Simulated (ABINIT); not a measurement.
# W (Tungsten): heat capacity C_V against temperature, fitted and tested on a withheld row

System: W (Tungsten), 1 W in the cell, space group Im-3m. Cell as run: a = 2.732, b = 2.732, c = 2.732 Å, angles 109.5, 109.5, 109.5°, 1 atoms. From the study “W (Tungsten): electron-phonon coupling”.

Method: DFT PBEsol, scalar-relativistic, plane waves, PseudoDojo norm-conserving pseudopotentials (ABINIT 10.8.3). Settings shared by all rows: cutoff 31 Ha, 12×12×12 k-mesh, nonlocal form Legendre, Gaussian occupations, smearing width 0.01 Ha, 4×4×4 q-mesh, DOS mesh 20×20×20. These meshes don't fix the electron-phonon coupling of W (Tungsten): λ on the q mesh runs from 0.26 to 0.39 with the way of summing, weak coupling throughout. These are harmonic frequencies at zero temperature: anharmonic shifts and linewidths and thermal expansion are left out. Spin-orbit coupling is left out, which can matter for the heavy elements here.

Harmonic thermodynamic functions per atom, summed over the density of states scaled to three modes an atom; melting is ignored.

The table, with one value held back:

```
temperature (K)  heat capacity C_V (J/mol-atom/K)
              0                              0.00
             50                              6.04
            100                             16.22
            200                             22.25
            300                             23.69
            400                                 ?
            500                             24.48
            600                             24.62
            700                             24.71
            800                             24.76
            900                             24.80
           1000                             24.83
```

**Question.** Fit the rows given and predict the heat capacity C_V at temperature = 400 K.

**Law.** At high temperature the harmonic heat capacity approaches 3R as C_V = 3R (1 − Θ²/20T² + b/T⁴), a parabola in 1/T², with Θ the second-moment Debye temperature. Only rows above 0.85 × 3R are used. In symbols, C_V = c0 + c1 w + c2 w², w = 10⁴/T², with heat capacity C_V in J/mol-atom/K.

**Fit.** Least squares on 8 rows gives c0 = 24.9445, c1 = -11.7171 and c2 = 3.7595.

| temperature (K) | w | computed | fit | computed − fit |
| --- | --- | --- | --- | --- |
| 200 | 0.25 | 22.25 | 22.250 | 0.000 |
| 300 | 0.11111 | 23.69 | 23.689 | 0.001 |
| 500 | 0.04 | 24.48 | 24.482 | -0.002 |
| 600 | 0.027778 | 24.62 | 24.622 | -0.002 |
| 700 | 0.020408 | 24.71 | 24.707 | 0.003 |
| 800 | 0.015625 | 24.76 | 24.762 | -0.002 |
| 900 | 0.012346 | 24.80 | 24.800 | 0.000 |
| 1000 | 0.01 | 24.83 | 24.828 | 0.002 |

The intercept, 24.94, stands against 3R = 24.94 J/(mol K). From the linear term, Θ = √(−20 × 10⁴ c1 / c0) = 307 K.

**Prediction.** At temperature = 400 K, w = 0.0625, so the law predicts 24.227 J/mol-atom/K. The computed value is 24.23 J/mol-atom/K, within one unit of its last digit of the prediction. The row lies between fitted rows, so this is an interpolation. The miss is of the size of the rounding of the printed values.

Wall times in the study that this comes from, which may hold more runs than are used here (ABINIT, PBEsol, W, 1 atom, k-mesh 12×12×12, cutoff 31 Ha), on shared hosts:

| run | q-mesh | hardware | wall time |
| --- | --- | --- | --- |
| single point | – | 8 MPI ranks of Arm Neoverse V1 | 5.5 s |
| phonons by linear response | 4×4×4 | 8 MPI ranks of Arm Neoverse V1 | 13 min |
| phonon density of states | 4×4×4 | 1 thread of Arm Neoverse V1 | 0.66 s |

Each time is that of one step. Some steps read the files of earlier runs, which need not all be listed here.

[Host names and launcher messages were left out of these logs when they were recorded.]

[Logs are printed without paths, hosts, clocks, repeated set-up lines and the standing remarks that a program may print on its own settings, such as how far it seeks lower states.]

[Hosts, paths, dates, database ids (printed as entryN), source tags and the programs' standing remarks are cut or masked in the printed files.]
